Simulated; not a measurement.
## Charge state 0 of V_F in K2LiAlF6 (Fm-3m)

How does the lattice of K2LiAlF6 (Fm-3m) respond to V_F at charge 0, and which states lie at the filling edge? The model is a cell of 40 host atoms with 1 F taken out.

Method: plane-wave PAW DFT, PBEsol; relaxation and single points of a defect supercell.

### 1. Set-up

The cell holds 39 atoms: 8 K, 4 Li, 4 Al and 23 F. Its edges and angles: a = 7.835 Å, b = 7.835 Å, c = 7.835 Å, α = 90.0°, β = 90.0°, γ = 90.0°. It derives from K2LiAlF6 (space group Fm-3m). Nearest the centre at fractional (0.500, 0.233, 0.500): Al15 at 1.83 Å, Li12 at 2.09 Å, F23 at 2.58 Å, F19 at 2.58 Å, F25 at 2.58 Å, F38 at 2.58 Å, K1 at 2.77 Å, K7 at 2.77 Å.

Known beforehand: the electronic dielectric constant, 2.12, and the static one, 7.86, computed on the host (DFPT, PBEsol).

The cell's shortest repeat is 7.8 Å.

The total moment is held at 1 μB.

### 2. Relaxation, PBEsol

The atoms start from small random displacements, which break the site symmetry. Forces are taken at one point at (¼, ¼, ¼). The electron count is odd, so at least one spin is unpaired; this run locks the moment at 1 μB.

The input, q0_M1.relax/input.yaml:

```yaml
crystal:
  lattice:
    - [7.83536723, 0.0, 0.0]
    - [0.0, 7.83536723, 0.0]
    - [0.0, 0.0, 7.83536723]
  atoms:
    - { symbol: K, position: [0.25, 0.25, 0.75] }
    - { symbol: K, position: [0.25, 0.75, 0.25] }
    - { symbol: K, position: [0.75, 0.25, 0.25] }
    - { symbol: K, position: [0.75, 0.75, 0.75] }
    - { symbol: K, position: [0.25, 0.25, 0.25] }
    - { symbol: K, position: [0.25, 0.75, 0.75] }
    - { symbol: K, position: [0.75, 0.25, 0.75] }
    - { symbol: K, position: [0.75, 0.75, 0.25] }
    - { symbol: Li, position: [0.0, 0.0, 0.5] }
    - { symbol: Li, position: [0.0, 0.5, 0.0] }
    - { symbol: Li, position: [0.5, 0.0, 0.0] }
    - { symbol: Li, position: [0.5, 0.5, 0.5] }
    - { symbol: Al, position: [0.0, 0.0, 0.0] }
    - { symbol: Al, position: [0.0, 0.5, 0.5] }
    - { symbol: Al, position: [0.5, 0.0, 0.5] }
    - { symbol: Al, position: [0.5, 0.5, 0.0] }
    - { symbol: F, position: [0.23307996, 0.0, 0.0] }
    - { symbol: F, position: [0.23307996, 0.5, 0.5] }
    - { symbol: F, position: [0.73307996, 0.0, 0.5] }
    - { symbol: F, position: [0.73307996, 0.5, 0.0] }
    - { symbol: F, position: [0.0, 0.0, 0.23307996] }
    - { symbol: F, position: [0.0, 0.5, 0.73307996] }
    - { symbol: F, position: [0.5, 0.0, 0.73307996] }
    - { symbol: F, position: [0.5, 0.5, 0.23307996] }
    - { symbol: F, position: [0.26692004, 0.0, 0.5] }
    - { symbol: F, position: [0.26692004, 0.5, 0.0] }
    - { symbol: F, position: [0.76692004, 0.0, 0.0] }
    - { symbol: F, position: [0.76692004, 0.5, 0.5] }
    - { symbol: F, position: [0.0, 0.23307996, 0.0] }
    - { symbol: F, position: [0.0, 0.73307996, 0.5] }
    - { symbol: F, position: [0.5, 0.73307996, 0.0] }
    - { symbol: F, position: [0.0, 0.26692004, 0.5] }
    - { symbol: F, position: [0.0, 0.76692004, 0.0] }
    - { symbol: F, position: [0.5, 0.26692004, 0.0] }
    - { symbol: F, position: [0.5, 0.76692004, 0.5] }
    - { symbol: F, position: [0.0, 0.0, 0.76692004] }
    - { symbol: F, position: [0.0, 0.5, 0.26692004] }
    - { symbol: F, position: [0.5, 0.0, 0.26692004] }
    - { symbol: F, position: [0.5, 0.5, 0.76692004] }
  host:
    repeats: [1, 1, 1]
    atoms:
      - { symbol: K, position: [0.25, 0.25, 0.75] }
      - { symbol: K, position: [0.25, 0.75, 0.25] }
      # ... 38 more atoms of the perfect host
basis:
  ecutwfc: 420
  xc_grid: 2
hamiltonian:
  xc: pbesol
  pseudopotentials: { kind: paw, paw: { folder: soft_1 }, xc_functional: pbe }
kpoints:
  mp_grid: { grid: [1, 1, 1], shift: [0.25, 0.25, 0.25] }
magnetization:
  spin_polarized: true
  initial_magnetization: 1
  spin_locking: { lock_magnetization: hard }
scf:
  occupations: { method: fixed }
  max_iter: 100
output:
  forces: true
  charged_corrections:
    epsilon: 2.12
    static_epsilon: 7.86
    defect_position: [0.5, 0.23308, 0.5]
relax:
  f_tol: 0.02
  max_steps: 80
  random_displacement: { seed: 5275 }
checkpoint:
  write: "../q0_M1.relax.run"
  compress: false
  write_wavefunctions: true
  write_every: 100000
```

On the command line:

```bash
> dft run input.yaml --threads 8 --pin off --max-ram 15073MiB --backend cpu --events-out ev --progress --plain --runs-dir out
```

Numbers of over 12 decimals in the logs are rounded to 6 here.

What it wrote:

```text
[... repeated set-up lines and file paths are left out, and long positions are rounded to six places ...]
Engine: dft, aarch64-unknown-linux-gnu
Pseudopotentials: kind: paw
Pseudopotential: K, paw, valence charge 9, recommended cutoff 420 eV (normal), soft_1/K.paw
Pseudopotential: Li, paw, valence charge 3, recommended cutoff 420 eV (normal), soft_1/Li.paw
Pseudopotential: Al, paw, valence charge 3, recommended cutoff 420 eV (normal), soft_1/Al.paw
Pseudopotential: F, paw, valence charge 7, recommended cutoff 420 eV (normal), soft_1/F.paw
Functional definition: PBEsol
  exchange = pbesol_x
  correlation = pbesol_c
Crystal: 39 atoms, lattice volume = 481.037 Å³
Basis set: ecut = 420 eV, 9435 PW (Γ), exchange–correlation on 108×108×108 points (8 copies of the dense FFT grid, shifted against one another)
Bands: 168, of which v1, the nominal top of the filled ones, is band 129 counted from 1 (128 counted from 0)
Symmetry: 1 space group operations
k-points: 1
Non-local potential: K, projectors of the file, l = 0: 3, l = 1: 2, l = 2: 2
Non-local potential: Li, projectors of the file, l = 0: 3, l = 1: 2, l = 2: 1
Non-local potential: Al, projectors of the file, l = 0: 2, l = 1: 2, l = 2: 1
Non-local potential: F, projectors of the file, l = 0: 2, l = 1: 2, l = 2: 1
PAW form: soft (Blöchl's): semilocal exchange-correlation on the pseudo side does not see the compensation charge
PAW frozen core: K, regenerated for the run's functional, and the local potential with it (the file was generated under x = pbe(κ = 0.804, μ = 0.219515), c = pbe(β = 0.066725))
PAW frozen core: Al, regenerated for the run's functional, and the local potential with it (the file was generated under x = pbe(κ = 0.804, μ = 0.219515), c = pbe(β = 0.066725))
PAW frozen core: F, regenerated for the run's functional, and the local potential with it (the file was generated under x = pbe(κ = 0.804, μ = 0.219515), c = pbe(β = 0.066725))
PAW one-centre angular grid: K, 110 points (default); XC on 64 Gauss nodes
PAW one-centre angular grid: Li, 110 points (default); XC on 64 Gauss nodes
PAW one-centre angular grid: Al, 110 points (default); XC on 64 Gauss nodes
PAW one-centre angular grid: F, 110 points (default); XC on 64 Gauss nodes
Initial density: superposition of atomic densities (chi_scale 0.1, normalization cell, long waves kept (reshape's long-wave potential 0.22 eV rms))
Starting moments: Σ|m| = 1 μB on 39 of 39 sites
Initial wavefunctions: pseudopotential atomic-orbital guess
Functional: x = pbesol(κ = 0.804, μ = 0.123457), c = pbesol(β = 0.046)
SCF iter   1: F=—  HF=-33529.821365 eV  |F-HF|=—  |Δ(HF+E_count)|=         —  Δρ=5.54e-2 (↑5.54e-2 ↓5.47e-2)  dr2=6.37e1  dr2_m=8.06e-2  M=1.000 μB ∫|m|=1.036 μB  β_m=0.30  ethr=3.10e-3  ⟨swp⟩=6.0  Hψ=1134  notcnv=0  defer=72
preconditioner: auto → Resta (q_TF=auto, 2.458 Å⁻¹)  ε∞=3.6  [insulator: Δε(μ)=2.851 eV  Ē_g=16.157 eV  n_scr=122 (ndim 8)  ℏωp=25.8 eV  f_vac=0.000  ε∞_Penn≈3.6]
spin=Collinear: Resta preconditioning applied to the charge; magnetization (m = ρ↑ − ρ↓) channel mixes plain (no charge-response kernel on spin).
SCF iter   2: F=—  HF=-33514.730085 eV  |F-HF|=—  |Δ(HF+E_count)|=    1.51e1  Δρ=2.55e-2 (↑2.55e-2 ↓2.55e-2)  dr2=2.06e1  dr2_m=5.01e-2  M=1.000 μB ∫|m|=1.024 μB  β_m=0.45  ethr=3.10e-3  ⟨swp⟩=3.5  Hψ=618  notcnv=0  defer=74
SCF iter   3: F=—  HF=-33507.388286 eV  |F-HF|=—  |Δ(HF+E_count)|=    7.34e0  Δρ=9.40e-3 (↑9.16e-3 ↓9.40e-3)  dr2=3.24e0  dr2_m=1.11e-2  M=1.000 μB ∫|m|=1.022 μB  β_m=0.59  ethr=3.10e-3  ⟨swp⟩=3.5  Hψ=750  notcnv=0  defer=74
SCF iter   4: F=—  HF=-33506.135309 eV  |F-HF|=—  |Δ(HF+E_count)|=    1.25e0  Δρ=3.86e-3 (↑3.84e-3 ↓3.86e-3)  dr2=2.30e-1  dr2_m=1.07e-3  M=1.000 μB ∫|m|=1.017 μB  β_m=0.79  ethr=1.26e-3  ⟨swp⟩=3.5  Hψ=573  notcnv=0  defer=75
SCF iter   5: F=—  HF=-33506.114757 eV  |F-HF|=—  |Δ(HF+E_count)|=   2.06e-2  Δρ=1.16e-3 (↑1.16e-3 ↓1.16e-3)  dr2=1.74e-2  dr2_m=2.26e-5  M=1.000 μB ∫|m|=1.012 μB  β_m=0.76  ethr=8.93e-5  ⟨swp⟩=4.0  Hψ=481  notcnv=0  defer=75
SCF iter   6: F=—  HF=-33506.112011 eV  |F-HF|=—  |Δ(HF+E_count)|=   2.75e-3  Δρ=4.91e-4 (↑4.72e-4 ↓4.91e-4)  dr2=3.31e-3  dr2_m=1.20e-5  M=1.000 μB ∫|m|=1.012 μB  β_m=0.75  ethr=6.75e-6  ⟨swp⟩=3.5  Hψ=555  notcnv=0  defer=75
SCF iter   7: F=—  HF=-33506.112721 eV  |F-HF|=—  |Δ(HF+E_count)|=   7.09e-4  Δρ=1.56e-4 (↑1.56e-4 ↓1.53e-4)  dr2=4.18e-4  dr2_m=2.66e-6  M=1.000 μB ∫|m|=1.012 μB  β_m=0.88  ethr=1.29e-6  ⟨swp⟩=2.0  Hψ=463  notcnv=0  defer=75
SCF iter   8: F=—  HF=-33506.112730 eV  |F-HF|=—  |Δ(HF+E_count)|=   9.38e-6  Δρ=6.24e-5 (↑6.24e-5 ↓6.23e-5)  dr2=5.08e-5  dr2_m=8.38e-8  M=1.000 μB ∫|m|=1.012 μB  β_m=0.77  ethr=1.63e-7  ⟨swp⟩=2.0  Hψ=501  notcnv=0  defer=75
SCF iter   9: F=—  HF=-33506.112720 eV  |F-HF|=—  |Δ(HF+E_count)|=   1.01e-5  Δρ=1.59e-5 (↑1.48e-5 ↓1.59e-5)  dr2=3.90e-6  dr2_m=4.13e-8  M=1.000 μB ∫|m|=1.012 μB  β_m=0.79  ethr=3.89e-9  ⟨swp⟩=4.0  Hψ=853  notcnv=0
SCF iter  10: F=-33506.112720 eV  HF=-33506.112720 eV  |F-HF|=4.91e-8  |Δ(HF+E_count)|=   7.55e-9  Δρ=3.25e-6 (↑3.11e-6 ↓3.25e-6)  dr2=1.94e-7  dr2_m=9.35e-9  M=1.000 μB ∫|m|=1.012 μB  ethr=1.52e-9  ⟨swp⟩=3.0  Hψ=732  notcnv=0
SCF 1 converged in 10 iterations: F = -33506.112720 eV  dr2 = 1.94e-7
  greatest PAW one-centre occupation: 1.000 electrons in one spin orbital (limit 2), on the Li atom at site 8 (counted from 0), in its partial waves of l = 0
relax step   1: F+E_penalty+E_count = -33506.11272014 eV  Δ(F+E_penalty+E_count) = +0.000e0 eV  max|allowed force component| = 1.881e0 eV/Å  Δτ_max = 0.0000 Å  (10 SCF iters, dr2 threshold 1.00e-5 eV, accepted)
[... the SCF cycles and remarks between the steps are left out from here to the last step ...]
relax step   2: F+E_penalty+E_count = -33506.51218450 eV  Δ(F+E_penalty+E_count) = -3.995e-1 eV  max|allowed force component| = 1.307e0 eV/Å  Δτ_max = 0.1690 Å  (6 SCF iters, dr2 threshold 1.00e-4 eV, accepted)
relax step   3: F+E_penalty+E_count = -33506.74456312 eV  Δ(F+E_penalty+E_count) = -2.324e-1 eV  max|allowed force component| = 2.988e-1 eV/Å  Δτ_max = 0.2000 Å  (7 SCF iters, dr2 threshold 1.00e-4 eV, accepted)
relax step   4: F+E_penalty+E_count = -33506.78589583 eV  Δ(F+E_penalty+E_count) = -4.133e-2 eV  max|allowed force component| = 6.506e-2 eV/Å  Δτ_max = 0.1029 Å  (6 SCF iters, dr2 threshold 5.58e-6 eV, accepted)
SCF iter   1: F=—  HF=-33506.785973 eV  |F-HF|=—  |Δ(HF+E_count)|=         —  Δρ=3.53e-4 (↑3.36e-4 ↓3.53e-4)  dr2=1.34e-3  dr2_m=7.55e-6  M=1.000 μB ∫|m|=1.012 μB  β_m=0.30  ethr=4.96e-6  ⟨swp⟩=5.0  Hψ=673  notcnv=0  defer=75
[...]
SCF iter   5: F=—  HF=-33506.786765 eV  |F-HF|=—  |Δ(HF+E_count)|=   4.93e-7  Δρ=5.13e-6 (↑4.95e-6 ↓5.13e-6)  dr2=2.68e-7  dr2_m=1.89e-9  M=1.000 μB ∫|m|=1.012 μB  β_m=0.82  ethr=1.26e-9  ⟨swp⟩=2.0  Hψ=491  notcnv=0  defer=70
SCF iter   6: F=-33506.786765 eV  HF=-33506.786765 eV  |F-HF|=5.37e-9  |Δ(HF+E_count)|=   2.24e-7  Δρ=1.34e-6 (↑1.31e-6 ↓1.34e-6)  dr2=1.88e-8  dr2_m=8.19e-11  M=1.000 μB ∫|m|=1.012 μB  ethr=3.89e-11  ⟨swp⟩=3.5  Hψ=859  notcnv=0
SCF 5 converged in 6 iterations: F = -33506.786765 eV  dr2 = 1.88e-8
relax step   5: F+E_penalty+E_count = -33506.78676474 eV  Δ(F+E_penalty+E_count) = -8.689e-4 eV  max|allowed force component| = 1.314e-2 eV/Å  Δτ_max = 0.0113 Å  (6 SCF iters, accepted)
NSCF: frozen V_eff on 1 k-points
the band table was solved once a step of the walk had ended and its energy, with any forces and stress, was formed, with the checks that follow a solve (1628 applications of the Hamiltonian). They found nothing against the state; [...]
SCF converged after 6 iterations
Stability checked in part: among states of this total moment the steps that led to this state did not find it unstable. No probe was made; neither looks for a lower state of another moment (fixed_total_moment; see scf.lower_state_search)
Magnetization: 1.0000 μB (129.0000 up, 128.0000 down)
Absolute magnetization: 1.0141 μB (∫|ρ↑−ρ↓|, with the PAW one-centre terms)
Spin contamination: 0.0009 ħ² per cell (⟨S²⟩ above its minimum at these occupations)
Per-site moments (μB) at R_I (Å): [(0.010963, 1.141218), (0.00049145, 1.138343), (0.010947, 1.141181), [... 36 left out ...]
Free energy (F): -33506.786765 eV
Harris-Foulkes:  -33506.786765 eV  (|F-HF|=5.37e-9)
Internal energy: -33506.786765 eV  (E = F + TS)
E sigma→0 (E₀):  -33506.786765 eV
Fermi energy:    7.406473 (↑ 7.406473, ↓ 1.972784) eV
--- Per-component energies (eV) ---
  E_band       = -1746.546096
  E_kinetic    = 6778.811134
  E_local      = -17553.975181  (includes V_loc(G=0)·N_el)
  E_nonlocal   = 2078.122209
  E_hartree    = 6349.415704
  E_xc         = -3020.481669
  E_vxc        = -3756.315787  (∫ρ·V_xc dr)
  E_paw        = -12572.026507  (= ΣΔE_a)
  E_vpaw       = -1992.039336  (= ΣTr[D̂ρ^β])
  E_aug_tail   = 0.017142  (compensation charges beyond the density's cutoff)
  E_ewald      = -15568.585417
  E_core_change = 1.915820  (= ΣΔE_core)
  E_smearing   = -0.000000  (= −TS)
  E_closure    = -0.000000  (closes the sum)
  Σ components = -33506.786765   (vs F -33506.786765, Δ=0.00e0)
--- Forces (eV/Å), atoms counted from 1 ---
  atom   1  K     -0.00226393    -0.00071682     0.00205038
  atom   2  K      0.00022748    -0.00028789    -0.00015966
  atom   3  K      0.00215648     0.00002816    -0.00253237
  atom   4  K      0.00088938     0.00033352    -0.00015306
  atom   5  K     -0.00257390    -0.00014295    -0.00225486
  atom   6  K     -0.00009518     0.00027338     0.00030139
  atom   7  K      0.00169111    -0.00036242     0.00277498
  atom   8  K      0.00023977    -0.00003048    -0.00017837
  atom   9  Li     0.00057374    -0.00001733     0.00030781
  atom  10  Li    -0.00028235    -0.00152599     0.00020127
  atom  11  Li    -0.00041271     0.00054174     0.00043887
  atom  12  Li     0.00266777    -0.00367473    -0.00034533
  atom  13  Al    -0.00004053     0.00063565     0.00018869
  atom  14  Al    -0.00182055    -0.00043664    -0.00011915
  atom  15  Al    -0.00124164     0.01313991    -0.00186258
  atom  16  Al    -0.00002450    -0.00055122    -0.00005680
  atom  17  F      0.00129433     0.00110188    -0.00003613
  atom  18  F      0.00062252    -0.00209350     0.00011690
  atom  19  F      0.00038444    -0.00383991    -0.00005934
  atom  20  F     -0.00004874    -0.00017652    -0.00009180
  atom  21  F     -0.00025225     0.00118853     0.00095949
  atom  22  F     -0.00077974     0.00001237    -0.00032205
  atom  23  F      0.00046697    -0.00314894    -0.00062357
  atom  24  F      0.00014469    -0.00165064     0.00010465
  atom  25  F      0.00190814    -0.00277781     0.00003222
  atom  26  F     -0.00020170     0.00019207     0.00004105
  atom  27  F     -0.00074342     0.00129838     0.00004621
  atom  28  F      0.00108809    -0.00083189     0.00025737
  atom  29  F      0.00024867     0.00160587     0.00008561
  atom  30  F     -0.00121918     0.00072252     0.00005376
  atom  31  F      0.00027714     0.00106974     0.00007824
  atom  32  F     -0.00073287     0.00129767    -0.00037857
  atom  33  F     -0.00013089     0.00020893    -0.00018732
  atom  34  F      0.00015703     0.00068701    -0.00027050
  atom  35  F     -0.00112437     0.00196687    -0.00014092
  atom  36  F     -0.00039808     0.00107936    -0.00084231
  atom  37  F     -0.00099865    -0.00008410     0.00013297
  atom  38  F      0.00039389    -0.00345703     0.00197699
  atom  39  F     -0.00004314    -0.00155973     0.00044121
  max |Σ_I F_I| component: 2.46e-5 eV/Å
--- Band table (eV) ---
  k-point 0 ↑: bands = ["-38.8269", "-38.7791", "-38.7151", "-38.7150", [... 160 left out ...] "14.9823", "15.0523", "15.1052", "15.2092"]
  k-point 0 ↓: bands = ["-38.8110", "-38.7789", "-38.7130", "-38.7129", [... 160 left out ...] "15.0606", "15.0798", "15.1576", "15.2420"]
--- Relaxed structure (5 steps of the walk, 5 accepted, 0 SCFs on fresh bases) ---
  F+E_penalty+E_count = -33506.78676474 eV   max|allowed force component| = 1.314e-2 eV/Å
  atoms:
    - { symbol: K, position: [0.248490, 0.247997, 0.750578] }
    - { symbol: K, position: [0.247830, 0.748831, 0.248675] }
    - { symbol: K, position: [0.749681, 0.248024, 0.249372] }
    - { symbol: K, position: [0.750327, 0.748850, 0.751193] }
    - { symbol: K, position: [0.248354, 0.248180, 0.249158] }
    - { symbol: K, position: [0.247680, 0.748707, 0.751094] }
    - { symbol: K, position: [0.749609, 0.248074, 0.750395] }
    - { symbol: K, position: [0.750206, 0.748657, 0.248590] }
    - { symbol: Li, position: [-0.000908, -0.002064, 0.499842] }
    - { symbol: Li, position: [-0.000967, 0.497723, -0.000162] }
    - { symbol: Li, position: [0.499067, -0.002110, -7.479214951146489e-5] }
    - { symbol: Li, position: [0.498854, 0.517213, 0.500023] }
    - { symbol: Al, position: [-0.000972, -0.001460, -8.863891077414958e-5] }
    - { symbol: Al, position: [-0.000936, 0.498373, 0.499906] }
    - { symbol: Al, position: [0.499001, -0.001977, 0.499892] }
    - { symbol: Al, position: [0.499046, 0.498379, -0.000146] }
    - { symbol: F, position: [0.231846, -0.001640, -5.541257478469747e-5] }
    - { symbol: F, position: [0.232905, 0.498791, 0.499931] }
    - { symbol: F, position: [0.734364, -0.003937, 0.499913] }
    - { symbol: F, position: [0.732121, 0.498381, -0.000146] }
    - { symbol: F, position: [-0.000946, -0.001648, 0.232735] }
    - { symbol: F, position: [-0.000933, 0.498361, 0.732984] }
    - { symbol: F, position: [0.499009, -0.004011, 0.735259] }
    - { symbol: F, position: [0.499035, 0.498760, 0.233689] }
    - { symbol: F, position: [0.263667, -0.004036, 0.499883] }
    - { symbol: F, position: [0.265968, 0.498344, -0.000168] }
    - { symbol: F, position: [0.766206, -0.001696, -9.660993383919224e-5] }
    - { symbol: F, position: [0.765266, 0.498712, 0.499902] }
    - { symbol: F, position: [-0.001010, 0.231676, -0.000112] }
    - { symbol: F, position: [-0.000988, 0.730972, 0.499894] }
    - { symbol: F, position: [0.499019, 0.730976, -0.000193] }
    - { symbol: F, position: [-0.000881, 0.265745, 0.499909] }
    - { symbol: F, position: [-0.000960, 0.765170, -8.412667127812103e-5] }
    - { symbol: F, position: [0.499051, 0.265760, -0.000142] }
    - { symbol: F, position: [0.499064, 0.764554, 0.499875] }
    - { symbol: F, position: [-0.000958, -0.001678, 0.767090] }
    - { symbol: F, position: [-0.000906, 0.498351, 0.266828] }
    - { symbol: F, position: [0.499009, -0.003970, 0.264545] }
    - { symbol: F, position: [0.499054, 0.498770, 0.766047] }
```

Wall time 31 s (8 threads of Arm Neoverse N1, shared host); peak memory 1.2 GiB; 3.8 min of CPU time.

Step by step:

```csv
step,energy less that of the first step (eV),largest force component (eV/Å)
1,0.0000,1.8808
2,-0.3995,1.3073
3,-0.6318,0.2988
4,-0.6732,0.0651
5,-0.6740,0.0131
```

The atoms that moved most (Å, from the sites as typed, ahead of the random displacement, the mean shift of all atoms taken out):

```csv
atom,dx,dy,dz,length
Li12,-0.001,0.146,0.001,0.146
F25,-0.018,-0.021,0.000,0.027
F23,0.000,-0.020,0.018,0.027
F38,0.000,-0.020,-0.018,0.027
F19,0.018,-0.020,0.000,0.027
K4,0.010,0.002,0.010,0.015
K6,-0.011,0.001,0.009,0.014
K8,0.009,0.000,-0.010,0.014
```

The relaxed structure:

```xyz
39
Lattice="7.8354 0.0000 0.0000 0.0000 7.8354 0.0000 0.0000 0.0000 7.8354" Properties=species:S:1:pos:R:3 pbc="T T T"
K     1.9470    1.9431    5.8811
K     1.9418    5.8674    1.9485
K     5.8740    1.9434    1.9539
K     5.8791    5.8675    5.8859
K     1.9459    1.9446    1.9522
K     1.9407    5.8664    5.8851
K     5.8735    1.9438    5.8796
K     5.8781    5.8660    1.9478
Li   -0.0071   -0.0162    3.9164
Li   -0.0076    3.8998   -0.0013
Li    3.9104   -0.0165   -0.0006
Li    3.9087    4.0526    3.9179
Al   -0.0076   -0.0114   -0.0007
Al   -0.0073    3.9049    3.9169
Al    3.9099   -0.0155    3.9168
Al    3.9102    3.9050   -0.0011
F     1.8166   -0.0128   -0.0004
F     1.8249    3.9082    3.9171
F     5.7540   -0.0308    3.9170
F     5.7364    3.9050   -0.0011
F    -0.0074   -0.0129    1.8236
F    -0.0073    3.9048    5.7432
F     3.9099   -0.0314    5.7610
F     3.9101    3.9080    1.8310
F     2.0659   -0.0316    3.9168
F     2.0840    3.9047   -0.0013
F     6.0035   -0.0133   -0.0008
F     5.9961    3.9076    3.9169
F    -0.0079    1.8153   -0.0009
F    -0.0077    5.7274    3.9169
F     3.9100    5.7275   -0.0015
F    -0.0069    2.0822    3.9170
F    -0.0075    5.9954   -0.0007
F     3.9102    2.0823   -0.0011
F     3.9103    5.9906    3.9167
F    -0.0075   -0.0131    6.0104
F    -0.0071    3.9048    2.0907
F     3.9099   -0.0311    2.0728
F     3.9103    3.9080    6.0023
```

The largest force component ends at 0.0131 eV/Å, within the tolerance of 0.02 eV/Å. The energy fell by 0.67 eV, counted from the randomly displaced start.

The atoms nearest to the centre after the run:

```csv
atom,distance (Å)
Al15,1.842
Li12,2.226
F19,2.612
F23,2.617
F38,2.618
F25,2.623
K7,2.773
K3,2.774
K1,2.784
K5,2.787
```

(Continued in part 2 of 2.)

[Logs are printed without paths, hosts, clocks, repeated set-up lines and the standing remarks that a program may print on its own settings, such as how far it seeks lower states.]

[Hosts, paths, dates, database ids (printed as entryN), source tags and the programs' standing remarks are cut or masked in the printed files.]

[A defect's name tells the site on which it was built; relaxed atoms can leave that site.]

[For some hosts the program warned that the k-mesh of the response run may be too coarse for force constants and the static dielectric constant; such warnings are not shown here.]
